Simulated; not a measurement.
# The self-interstitial O_i (6-fold void) in ZrO2 (P2_1/c) at charge −2

How does the lattice of ZrO2 (P2_1/c) respond to O_i (6-fold void) at charge −2, and which states lie at the filling edge? The model is a cell of 96 host atoms with 1 O put in.

Method: plane-wave PAW DFT, r2SCAN and PBEsol; relaxation and single points of a defect supercell at fixed charge in a uniform background.

### 1. The structure

The cell holds 97 atoms: 32 Zr and 65 O. Cell: a = 10.304 Å, b = 10.454 Å, c = 10.658 Å, α = 90.0°, β = 99.4°, γ = 90.0°. It derives from ZrO2 (space group P2_1/c). Nearest the centre at fractional (0.435, 0.018, 0.234): O97 at 0.00 Å, Zr25 at 2.03 Å, O54 at 2.03 Å, O36 at 2.03 Å, O9 at 2.03 Å, O35 at 2.17 Å, O53 at 2.21 Å, O32 at 2.62 Å. The cell carries charge −2.

Screening for the image-charge correction: ε∞ = principal values (4.99, 5.46, 5.48), ε0 = principal values (17.55, 22.75, 24.92), computed on the host (DFPT, PBEsol, on the r2SCAN cell), and a cell off the functional's own equilibrium shifts the ionic part.

The cell's shortest repeat is 10.3 Å.

The run is spin-polarised, with the moment locked to 2 μB.

### 2. Relaxation, r2SCAN

Each atom starts 0.05 Å or so off its site in a random direction. Forces are taken at one point at (¼, ¼, ¼). The cell holds 2 electrons more than the neutral one, with a uniform background that keeps it neutral on the whole. The moment is locked at 2 μB to get this spin state; other moments, where tried, are runs of their own.

File qm2_M2.relax/input.yaml:

```yaml
crystal:
  lattice:
    - [10.30448712, 0.0, 0.00352834]
    - [0.0, 10.45403705, 0.0]
    - [-1.74354127, 0.0, 10.51483505]
  atoms:
    - { symbol: Zr, position: [0.36192815, 0.47894413, 0.39512011] }
    - { symbol: Zr, position: [0.36192815, 0.27105587, 0.14512011] }
    - { symbol: Zr, position: [0.13807185, 0.22894413, 0.35487989] }
    - { symbol: Zr, position: [0.13807185, 0.02105587, 0.10487989] }
    - { symbol: O, position: [0.0346024, 0.08315554, 0.42201239] }
    - { symbol: O, position: [0.0346024, 0.16684446, 0.17201239] }
    - { symbol: O, position: [0.27519842, 0.12868602, 0.01104655] }
    - { symbol: O, position: [0.22480158, 0.37868602, 0.23895345] }
    - { symbol: O, position: [0.27519842, 0.12131398, 0.26104655] }
[... 1 atom line left out ...]
    - { symbol: O, position: [0.4653976, 0.33315554, 0.32798761] }
    - { symbol: O, position: [0.4653976, 0.41684446, 0.07798761] }
[... 4 atom lines left out ...]
    - { symbol: O, position: [0.0346024, 0.08315554, 0.92201239] }
[... 1 atom line left out ...]
    - { symbol: O, position: [0.27519842, 0.12868602, 0.51104655] }
[... 2 atom lines left out ...]
    - { symbol: O, position: [0.22480158, 0.37131398, 0.98895345] }
[... 2 atom lines left out ...]
    - { symbol: Zr, position: [0.36192815, 0.97894413, 0.39512011] }
    - { symbol: Zr, position: [0.36192815, 0.77105587, 0.14512011] }
    - { symbol: Zr, position: [0.13807185, 0.72894413, 0.35487989] }
[... 3 atom lines left out ...]
    - { symbol: O, position: [0.27519842, 0.62868602, 0.01104655] }
    - { symbol: O, position: [0.22480158, 0.87868602, 0.23895345] }
    - { symbol: O, position: [0.27519842, 0.62131398, 0.26104655] }
    - { symbol: O, position: [0.22480158, 0.87131398, 0.48895345] }
    - { symbol: O, position: [0.4653976, 0.83315554, 0.32798761] }
    - { symbol: O, position: [0.4653976, 0.91684446, 0.07798761] }
    - { symbol: Zr, position: [0.36192815, 0.97894413, 0.89512011] }
[... 8 atom lines left out ...]
    - { symbol: O, position: [0.22480158, 0.87131398, 0.98895345] }
    - { symbol: O, position: [0.4653976, 0.83315554, 0.82798761] }
    - { symbol: O, position: [0.4653976, 0.91684446, 0.57798761] }
[... 2 atom lines left out ...]
    - { symbol: Zr, position: [0.63807185, 0.22894413, 0.35487989] }
    - { symbol: Zr, position: [0.63807185, 0.02105587, 0.10487989] }
    - { symbol: O, position: [0.5346024, 0.08315554, 0.42201239] }
    - { symbol: O, position: [0.5346024, 0.16684446, 0.17201239] }
    - { symbol: O, position: [0.77519842, 0.12868602, 0.01104655] }
    - { symbol: O, position: [0.72480158, 0.37868602, 0.23895345] }
    - { symbol: O, position: [0.77519842, 0.12131398, 0.26104655] }
[... 6 atom lines left out ...]
    - { symbol: Zr, position: [0.63807185, 0.02105587, 0.60487989] }
    - { symbol: O, position: [0.5346024, 0.08315554, 0.92201239] }
    - { symbol: O, position: [0.5346024, 0.16684446, 0.67201239] }
    - { symbol: O, position: [0.77519842, 0.12868602, 0.51104655] }
[... 5 atom lines left out ...]
    - { symbol: Zr, position: [0.86192815, 0.97894413, 0.39512011] }
[... 1 atom line left out ...]
    - { symbol: Zr, position: [0.63807185, 0.72894413, 0.35487989] }
[... 2 atom lines left out ...]
    - { symbol: O, position: [0.5346024, 0.66684446, 0.17201239] }
[... 1 atom line left out ...]
    - { symbol: O, position: [0.72480158, 0.87868602, 0.23895345] }
[... 1 atom line left out ...]
    - { symbol: O, position: [0.72480158, 0.87131398, 0.48895345] }
[... 1 atom line left out ...]
    - { symbol: O, position: [0.9653976, 0.91684446, 0.07798761] }
[... 9 atom lines left out ...]
    - { symbol: O, position: [0.72480158, 0.87131398, 0.98895345] }
[... 2 atom lines left out ...]
    - { symbol: O, position: [0.435378, 0.017799, 0.233722] }
  host:
    repeats: [2, 2, 2]
    atoms:
      - { symbol: Zr, position: [0.7238563, 0.95788826, 0.79024022] }
      - { symbol: Zr, position: [0.7238563, 0.54211174, 0.29024022] }
      # ... 10 more atoms of the perfect host
total_charge: -2
basis:
  ecutwfc: 500
  xc_grid: 2
hamiltonian:
  xc: r2scan
  pseudopotentials: { kind: paw, paw: { folder: soft_1 } }
kpoints:
  mp_grid: { grid: [1, 1, 1], shift: [0.25, 0.25, 0.25] }
magnetization:
  spin_polarized: true
  initial_magnetization: 2
  spin_locking: { lock_magnetization: hard }
scf:
  occupations: { method: fixed }
  max_iter: 80
output:
  forces: true
  charged_corrections:
    epsilon: [[5.41, 0.0, 0.17], [0.0, 5.46, 0.0], [0.17, 0.0, 5.06]]
    static_epsilon: [[24.57, 0.0, 1.56], [0.0, 22.75, 0.0], [1.56, 0.0, 17.9]]
    defect_position: [0.435378, 0.017799, 0.233722]
relax:
  f_tol: 0.02
  max_steps: 80
  random_displacement: { amplitude: 0.05, seed: 7792 }
checkpoint:
  write: "../qm2_M2.relax.run"
  compress: false
  write_wavefunctions: true
  write_every: 100000
```

Run with:

```console
$ dft run input.yaml --threads 6 --pin off --max-ram 37683MiB --backend cuda --events-out ev --progress --plain --runs-dir out
```

Numbers of over 12 decimals in the logs are rounded to 6 here.

The log of the run:

```text
[... repeated set-up lines and file paths are left out, and long positions are rounded to six places ...]
Warning: This run holds its total moment fixed (magnetization.spin_locking.lock_magnetization: hard) and mixes its density by anderson or broyden (scf.mixing.algorithm, typed or taken by auto). [...]
Engine: dft, x86_64-unknown-linux-gnu
Pseudopotentials: kind: paw
Pseudopotential: Zr, paw, valence charge 12, recommended cutoff 500 eV (meta_gga), soft_1/Zr.paw
Pseudopotential: O, paw, valence charge 6, recommended cutoff 500 eV (meta_gga), soft_1/O.paw
Functional definition: r2SCAN
  parameter k0 = 0.174
  parameter k1 = 0.065
  parameter a1 = 4.9479
  exchange = r2scan_x(k0 = k0, k1 = k1, a1 = a1)
  correlation = r2scan_c
device memory: the entry about to start is reckoned to put 9.9 GiB on a device that reports 76.6 GiB free
GPU FFT provider: cuFFT
GPU libraries: cuBLAS 13.8.2, cuFFT 12.4.0, cuSOLVER 12.3.4
Crystal: 97 atoms, lattice volume = 1132.759 Å³
Basis set: ecut = 500 eV, 28759 PW (Γ), exchange–correlation on 160×160×160 points (8 copies of the dense FFT grid, shifted against one another)
Bands: 486, of which v1, the nominal top of the filled ones, is band 388 counted from 1 (387 counted from 0)
Symmetry: 1 space group operations
k-points: 1
Non-local potential: Zr, projectors of the file, l = 0: 3, l = 1: 2, l = 2: 2, l = 3: 1
Non-local potential: O, projectors of the file, l = 0: 2, l = 1: 2, l = 2: 1
PAW form: soft (Blöchl's): semilocal exchange-correlation on the pseudo side does not see the compensation charge
PAW frozen core: Zr, regenerated for the run's functional (the file was generated under x = pbe(κ = 0.804, μ = 0.219515), c = pbe(β = 0.066725))
PAW frozen core: O, regenerated for the run's functional (the file was generated under x = pbe(κ = 0.804, μ = 0.219515), c = pbe(β = 0.066725))
PAW one-centre angular grid: Zr, 590 points (default); XC on 160 Gauss nodes
PAW one-centre angular grid: O, 302 points (default); XC on 160 Gauss nodes
Initial density: superposition of atomic densities (chi_scale 0.1, normalization cell, long waves kept (reshape's long-wave potential 0.26 eV rms))
Starting moments: Σ|m| = 2 μB on 97 of 97 sites
Initial wavefunctions: pseudopotential atomic-orbital guess
GPU buffer pool allocated for 512000 grid points (all kernels)
GPU transforms: local potential: pruned to the plane-wave sphere, on 75×80×80; band sums: pruned to the plane-wave sphere, on 80×80×80
Functional: x = r2scan, c = r2scan; τ floored in thin density (d = 2e-4 eV/Å³)
SCF iter   1: F=—  HF=-171351.224075 eV  |F-HF|=—  |Δ(HF+E_count)|=         —  Δρ=3.37e-2 (↑2.92e-2 ↓3.37e-2)  dr2=4.58e1  dr2_τ=2.12e0  dr2_m=3.98e-1  M=2.000 μB ∫|m|=2.028 μB  β_m=1.20  ethr=3.10e-3  ⟨swp⟩=5.0  Hψ=2680  notcnv=0  defer=188
preconditioner: auto → Resta (q_TF=auto, 2.562 Å⁻¹)  ε∞=5.2  [insulator: Δε(μ)=0.115 eV  Ē_g=12.313 eV  n_scr=316 (ndim 8)  ℏωp=25.2 eV  f_vac=0.000  ε∞_Penn≈5.2]
spin=Collinear: Resta preconditioning applied to the charge; magnetization (m = ρ↑ − ρ↓) channel mixes plain (no charge-response kernel on spin).
SCF iter   2: F=—  HF=-171353.028002 eV  |F-HF|=—  |Δ(HF+E_count)|=    1.80e0  Δρ=2.17e-2 (↑2.17e-2 ↓2.17e-2)  dr2=1.90e1  dr2_τ=2.71e-1  dr2_m=5.22e-2  M=2.000 μB ∫|m|=2.145 μB  β_m=1.20  ethr=3.10e-3  ⟨swp⟩=2.5  Hψ=1443  notcnv=0  defer=184  κ⁻¹=1.0e0(r=1)
SCF iter   3: F=—  HF=-171355.909827 eV  |F-HF|=—  |Δ(HF+E_count)|=    2.88e0  Δρ=1.39e-2 (↑1.39e-2 ↓1.39e-2)  dr2=6.92e0  dr2_τ=1.13e-1  dr2_m=7.66e-3  M=2.000 μB ∫|m|=2.255 μB  β_m=1.20  ethr=2.45e-3  ⟨swp⟩=2.0  Hψ=1249  notcnv=0  defer=184  κ⁻¹=1.7e-1(r=2)
SCF iter   4: F=—  HF=-171357.088054 eV  |F-HF|=—  |Δ(HF+E_count)|=    1.18e0  Δρ=6.87e-3 (↑6.87e-3 ↓6.62e-3)  dr2=1.62e0  dr2_τ=2.49e-2  dr2_m=2.39e-3  M=2.000 μB ∫|m|=2.231 μB  β_m=1.20  ethr=8.91e-4  ⟨swp⟩=2.5  Hψ=1314  notcnv=0  defer=190  κ⁻¹=2.7e-2(r=3)
SCF iter   5: F=—  HF=-171357.106823 eV  |F-HF|=—  |Δ(HF+E_count)|=   1.88e-2  Δρ=2.25e-3 (↑2.25e-3 ↓2.05e-3)  dr2=2.72e-1  dr2_τ=4.02e-3  dr2_m=6.27e-3  M=2.000 μB ∫|m|=2.234 μB  β_m=1.20  ethr=2.09e-4  ⟨swp⟩=3.0  Hψ=1191  notcnv=0  defer=192  κ⁻¹=7.1e-3(r=4)
SCF iter   6: F=—  HF=-171357.125747 eV  |F-HF|=—  |Δ(HF+E_count)|=   1.89e-2  Δρ=1.80e-3 (↑1.80e-3 ↓1.61e-3)  dr2=1.99e-1  dr2_τ=1.83e-3  dr2_m=1.32e-3  M=2.000 μB ∫|m|=2.231 μB  β_m=1.20  ethr=3.51e-5  ⟨swp⟩=3.0  Hψ=1119  notcnv=0  defer=192  κ⁻¹=1.5e-3(r=5)
SCF iter   7: F=—  HF=-171357.136284 eV  |F-HF|=—  |Δ(HF+E_count)|=   1.05e-2  Δρ=1.13e-3 (↑1.13e-3 ↓1.11e-3)  dr2=4.59e-2  dr2_τ=1.28e-3  dr2_m=2.25e-3  M=2.000 μB ∫|m|=2.236 μB  β_m=1.20  ethr=2.56e-5  ⟨swp⟩=3.5  Hψ=1570  notcnv=0  defer=192  κ⁻¹=1.1e-3(r=6)
SCF iter   8: F=—  HF=-171357.149165 eV  |F-HF|=—  |Δ(HF+E_count)|=   1.29e-2  Δρ=1.11e-3 (↑1.11e-3 ↓7.85e-4)  dr2=5.71e-2  dr2_τ=6.87e-4  dr2_m=1.60e-3  M=2.000 μB ∫|m|=2.241 μB  β_m=1.20  ethr=5.91e-6  ⟨swp⟩=3.0  Hψ=1568  notcnv=0  defer=192  κ⁻¹=2.4e-4(r=7)
SCF iter   9: F=—  HF=-171357.152386 eV  |F-HF|=—  |Δ(HF+E_count)|=   3.22e-3  Δρ=5.80e-4 (↑5.80e-4 ↓5.61e-4)  dr2=1.17e-2  dr2_τ=1.87e-4  dr2_m=1.90e-4  M=2.000 μB ∫|m|=2.235 μB  β_m=1.20  ethr=5.91e-6  ⟨swp⟩=3.0  Hψ=1694  notcnv=0  defer=192  κ⁻¹=1.8e-4(r=8)
SCF iter  10: F=—  HF=-171357.157216 eV  |F-HF|=—  |Δ(HF+E_count)|=   4.83e-3  Δρ=7.08e-4 (↑7.08e-4 ↓2.64e-4)  dr2=2.87e-2  dr2_τ=2.89e-4  dr2_m=1.24e-3  M=2.000 μB ∫|m|=2.239 μB  β_m=1.20  ethr=1.51e-6  ⟨swp⟩=3.0  Hψ=1700  notcnv=0  defer=192  κ⁻¹=1.2e-4(r=8)
SCF iter  11: F=—  HF=-171357.157734 eV  |F-HF|=—  |Δ(HF+E_count)|=   5.18e-4  Δρ=1.84e-4 (↑1.84e-4 ↓1.25e-4)  dr2=1.46e-3  dr2_τ=2.70e-5  dr2_m=8.98e-5  M=2.000 μB ∫|m|=2.236 μB  β_m=1.20  ethr=1.51e-6  ⟨swp⟩=3.0  Hψ=1574  notcnv=0  defer=192  κ⁻¹=1.1e-4(r=8)
SCF iter  12: F=—  HF=-171357.156981 eV  |F-HF|=—  |Δ(HF+E_count)|=   7.53e-4  Δρ=1.22e-4 (↑1.22e-4 ↓9.59e-5)  dr2=6.47e-4  dr2_τ=1.02e-5  dr2_m=1.75e-5  M=2.000 μB ∫|m|=2.234 μB  β_m=1.20  ethr=1.88e-7  ⟨swp⟩=2.0  Hψ=1750  notcnv=0  defer=192  κ⁻¹=5.2e-5(r=8)
SCF iter  13: F=—  HF=-171357.157057 eV  |F-HF|=—  |Δ(HF+E_count)|=   7.63e-5  Δρ=7.00e-5 (↑7.00e-5 ↓6.43e-5)  dr2=1.44e-4  dr2_τ=3.76e-6  dr2_m=4.00e-6  M=2.000 μB ∫|m|=2.234 μB  β_m=1.20  ethr=8.33e-8  ⟨swp⟩=2.5  Hψ=1566  notcnv=0  defer=192  κ⁻¹=1.0e-4(r=8)
SCF iter  14: F=—  HF=-171357.157138 eV  |F-HF|=—  |Δ(HF+E_count)|=   8.04e-5  Δρ=3.52e-5 (↑3.52e-5 ↓3.08e-5)  dr2=4.16e-5  dr2_τ=8.66e-7  dr2_m=1.11e-6  M=2.000 μB ∫|m|=2.234 μB  β_m=1.20  ethr=1.86e-8  ⟨swp⟩=2.0  Hψ=1565  notcnv=0  defer=192  κ⁻¹=4.1e-5(r=8)
[...]
SCF iter   2: F=—  HF=-171362.388997 eV  |F-HF|=—  |Δ(HF+E_count)|=   3.24e-3  Δρ=1.44e-4 (↑1.44e-4 ↓1.44e-4)  dr2=6.01e-4  dr2_τ=1.20e-5  dr2_m=5.02e-7  M=2.000 μB ∫|m|=2.238 μB  β_m=1.20  ethr=1.42e-7  ⟨swp⟩=2.0  Hψ=1817  notcnv=0  defer=192  κ⁻¹=1.0e0(r=1)
SCF iter   3: F=—  HF=-171362.388970 eV  |F-HF|=—  |Δ(HF+E_count)|=   2.68e-5  Δρ=8.60e-5 (↑8.56e-5 ↓8.60e-5)  dr2=2.14e-4  dr2_τ=4.41e-6  dr2_m=2.09e-7  M=2.000 μB ∫|m|=2.238 μB  β_m=1.20  ethr=7.74e-8  ⟨swp⟩=2.0  Hψ=982  notcnv=0  defer=187  κ⁻¹=1.8e-2(r=2)
SCF iter   4: F=—  HF=-171362.388997 eV  |F-HF|=—  |Δ(HF+E_count)|=   2.74e-5  Δρ=2.58e-5 (↑2.58e-5 ↓2.57e-5)  dr2=2.64e-5  dr2_τ=3.96e-7  dr2_m=8.07e-8  M=2.000 μB ∫|m|=2.237 μB  β_m=1.20  ethr=2.76e-8  ⟨swp⟩=2.0  Hψ=1247  notcnv=0  defer=187  κ⁻¹=1.1e-3(r=3)
SCF iter   5: F=—  HF=-171362.390380 eV  |F-HF|=—  |Δ(HF+E_count)|=   1.38e-3  Δρ=1.27e-5 (↑1.23e-5 ↓1.27e-5)  dr2=5.23e-6  dr2_τ=1.03e-7  dr2_m=5.63e-8  M=2.000 μB ∫|m|=2.237 μB  β_m=1.20  ethr=3.40e-9  ⟨swp⟩=2.0  Hψ=1241  notcnv=0  defer=187  κ⁻¹=4.4e-4(r=4)
SCF iter   6: F=—  HF=-171362.390382 eV  |F-HF|=—  |Δ(HF+E_count)|=   1.56e-6  Δρ=7.31e-6 (↑7.17e-6 ↓7.31e-6)  dr2=1.55e-6  dr2_τ=2.87e-8  dr2_m=1.16e-8  M=2.000 μB ∫|m|=2.237 μB  β_m=1.20  ethr=6.74e-10  ⟨swp⟩=2.0  Hψ=1176  notcnv=0  defer=187  κ⁻¹=9.5e-5(r=5)
SCF iter   7: F=—  HF=-171362.390382 eV  |F-HF|=—  |Δ(HF+E_count)|=   4.19e-7  Δρ=4.18e-6 (↑4.18e-6 ↓4.13e-6)  dr2=4.95e-7  dr2_τ=1.02e-8  dr2_m=3.64e-9  M=2.000 μB ∫|m|=2.238 μB  β_m=1.20  ethr=2.00e-10  ⟨swp⟩=2.0  Hψ=1241  notcnv=0  defer=187  κ⁻¹=3.4e-5(r=6)
SCF iter   8: F=-171362.390382 eV  HF=-171362.390382 eV  |F-HF|=1.51e-8  |Δ(HF+E_count)|=   2.53e-7  Δρ=1.57e-6 (↑1.49e-6 ↓1.57e-6)  dr2=7.50e-8  dr2_τ=1.54e-9  dr2_m=1.55e-9  M=2.000 μB ∫|m|=2.238 μB  ethr=1.29e-11  ⟨swp⟩=2.0  Hψ=3131  notcnv=0
SCF 11 converged in 8 iterations: F = -171362.390382 eV  dr2 = 7.50e-8
relax step  11: F+E_penalty+E_count = -171362.39038231 eV  Δ(F+E_penalty+E_count) = -9.592e-4 eV  max|allowed force component| = 1.537e-2 eV/Å  Δτ_max = 0.0071 Å  (8 SCF iters, accepted)
NSCF: frozen V_eff on 1 k-points
the band table was solved once a step of the walk had ended and its energy, with any forces and stress, was formed, with the checks that follow a solve (4971 applications of the Hamiltonian). They found nothing against the state; [...]
iter 1 solved again at ethr=9.73e-12 eV; its pass at ethr=3.10e-3 eV (dr2=7.55e-8 eV) is discarded
SCF iter   1: F=—  HF=-171362.390382 eV  |F-HF|=—  |Δ(HF+E_count)|=         —  Δρ=1.57e-6 (↑1.49e-6 ↓1.57e-6)  dr2=7.50e-8  dr2_τ=1.54e-9  dr2_m=1.55e-9  M=2.000 μB ∫|m|=2.238 μB  β_m=1.20  ethr=9.73e-12  ⟨swp⟩=2.0  Hψ=3470  notcnv=0
SCF iter   2: F=-171362.390382 eV  HF=-171362.390382 eV  |F-HF|=1.20e-8  |Δ(HF+E_count)|=   1.47e-8  Δρ=1.11e-6 (↑1.10e-6 ↓1.11e-6)  dr2=4.32e-8  dr2_τ=7.20e-10  dr2_m=5.52e-11  M=2.000 μB ∫|m|=2.237 μB  ethr=9.67e-12  ⟨swp⟩=3.0  Hψ=1984  notcnv=0
SCF 12 converged in 2 iterations: F = -171362.390382 eV  dr2 = 4.32e-8
NSCF: frozen V_eff on 1 k-points
the band table was solved once a step of the walk had ended and its energy, with any forces and stress, was formed, with the checks that follow a solve (3662 applications of the Hamiltonian). They found nothing against the state; [...]
SCF converged after 2 iterations
Stability not checked: this state was not tested for a lower state beside it, because the mixer in use, unlike msr1, does not test its closes by its own steps (another_mixer; see scf.mixing.algorithm and scf.lower_state_search)
Magnetization: 2.0000 μB (389.0000 up, 387.0000 down)
Absolute magnetization: 2.2470 μB (∫|ρ↑−ρ↓|, with the PAW one-centre terms)
Spin contamination: 0.0104 ħ² per cell (⟨S²⟩ above its minimum at these occupations)
Per-site moments (μB) at R_I (Å): [(0.013794, 0.845047), (0.00604302, 0.848786), (0.010775, 0.849798), [... 94 left out ...]
Free energy (F): -171362.390382 eV
Harris-Foulkes:  -171362.390382 eV  (|F-HF|=1.20e-8)
Internal energy: -171362.390382 eV  (E = F + TS)
E sigma→0 (E₀):  -171362.390382 eV
Fermi energy:    13.281772 (↑ 14.353629, ↓ 10.417313) eV
--- Per-component energies (eV) ---
  E_band       = -3545.454741
  E_kinetic    = 21254.897909
  E_local      = -39873.589840  (includes V_loc(G=0)·N_el)
  E_nonlocal   = 5659.978859
  E_hartree    = 13905.994316
  E_xc         = -9478.694426
  E_vxc        = -13246.234921  (∫ρ·V_xc dr)
  E_paw        = -106089.812056  (= ΣΔE_a)
  E_vpaw       = -5961.432665  (= ΣTr[D̂ρ^β])
  E_aug_tail   = 0.017309  (compensation charges beyond the density's cutoff)
  E_vtau       = 808.919699  (kinetic-family band-sum trace: ∫τ·v_τ [+ j·A + Jᵃ·Aᵃ] dr)
  E_ewald      = -56733.834540
  E_core_change = -7.347912  (= ΣΔE_core)
  E_smearing   = -0.000000  (= −TS)
  E_closure    = 0.000000  (closes the sum)
  E_deformation_potential = -40.435071  (in the stress; not in F)
  Σ components = -171362.390382   (vs F -171362.390382, Δ=0.00e0)
--- Forces (eV/Å), atoms counted from 1 ---
  atom   1  Zr    -0.00211053     0.00490498     0.00521395
  atom   2  Zr     0.00250258    -0.00080936    -0.00406883
  [... 6 atoms left out ...]
  atom   9  O     -0.00707971     0.01176061     0.00856750
  [... 15 atoms left out ...]
  atom  25  Zr     0.00197927     0.00301351     0.00157491
  atom  26  Zr    -0.00013931     0.00060781     0.01536158
  [... 5 atoms left out ...]
  atom  32  O     -0.00402589    -0.00196952    -0.00139669
  [... 2 atoms left out ...]
  atom  35  O      0.00567644    -0.01131713    -0.00109368
  atom  36  O      0.00109474    -0.00536064     0.00910639
  [... 15 atoms left out ...]
  atom  52  Zr    -0.00149055     0.00488941    -0.00756040
  atom  53  O     -0.00657261     0.00178058    -0.00761048
  atom  54  O     -0.00106428     0.00584831     0.00541436
  [... 42 atoms left out ...]
  atom  97  O      0.01223436    -0.00754262    -0.00145272
  max |Σ_I F_I| component: 1.95e-3 eV/Å
--- Charged-cell corrections in eV (Makov–Payne, q = -2.000 e, ε = [[24.570, 0.000, 1.560], [0.000, 22.750, 0.000], [1.560, 0.000, 17.900]]) ---
  F (periodic)     = -171362.390382  (uncorrected; the corrections below are reported, never added to it)
  E_corr1          = +0.361692  (monopole, q²α_M/2ε̄L, of the cell on which ε is isotropic)
  F Makov-Payne    = -171362.028690  (F + E_corr1; no measured alignment; for a localised charge, not one spread in a band: unchecked)
  no potential alignment in this run, which stands beside a crystal: run the host's input off dft write-host-input, and read the two finished runs by dft place-levels (neither reads a slab, a wire or a sheet, whose cell leaves a vacuum)
--- Band table (eV) ---
  k-point 0 ↑: bands = ["-39.0167", "-38.9405", "-38.9297", "-38.9169", [... 478 left out ...] "17.6096", "17.6360", "17.6812", "17.7035"]
  k-point 0 ↓: bands = ["-39.0157", "-38.9254", "-38.9127", "-38.9032", [... 478 left out ...] "17.6329", "17.6597", "17.6990", "17.7250"]
--- Relaxed structure (11 steps of the walk, 11 accepted, 0 SCFs on fresh bases) ---
  F+E_penalty+E_count = -171362.39038231 eV   max|allowed force component| = 1.537e-2 eV/Å
  atoms:
    - { symbol: Zr, position: [0.361895, 0.479524, 0.393913] }
    - { symbol: Zr, position: [0.361533, 0.273489, 0.143674] }
    [... 6 atoms left out ...]
    - { symbol: O, position: [0.270947, 0.127241, 0.259406] }
    [... 15 atoms left out ...]
    - { symbol: Zr, position: [0.367136, 0.984419, 0.391393] }
    - { symbol: Zr, position: [0.369381, 0.779964, 0.149554] }
    [... 5 atoms left out ...]
    - { symbol: O, position: [0.219977, 0.878494, 0.238211] }
    [... 2 atoms left out ...]
    - { symbol: O, position: [0.453907, 0.803777, 0.353484] }
    - { symbol: O, position: [0.480803, 0.876325, 0.033605] }
    [... 15 atoms left out ...]
    - { symbol: Zr, position: [0.621041, 0.011696, 0.108492] }
    - { symbol: O, position: [0.534734, 0.097712, 0.432944] }
    - { symbol: O, position: [0.537195, 0.175793, 0.167507] }
    [... 42 atoms left out ...]
    - { symbol: O, position: [0.463418, -0.041696, 0.233052] }
```

It took 35 s on 1 × NVIDIA H100 80GB HBM3 with 6 threads of AMD EPYC 7R13 (Zen 3), shared host; peak memory 3.2 GiB; 62 s of CPU time.

[end of part 1 of 2]

[Logs are printed without paths, hosts, clocks, repeated set-up lines and the standing remarks that a program may print on its own settings, such as how far it seeks lower states.]

[Hosts, paths, dates, database ids (printed as entryN), source tags and the programs' standing remarks are cut or masked in the printed files.]

[A defect's name tells the site on which it was built; relaxed atoms can leave that site.]

[For some hosts the program warned that the k-mesh of the response run may be too coarse for force constants and the static dielectric constant; such warnings are not shown here.]
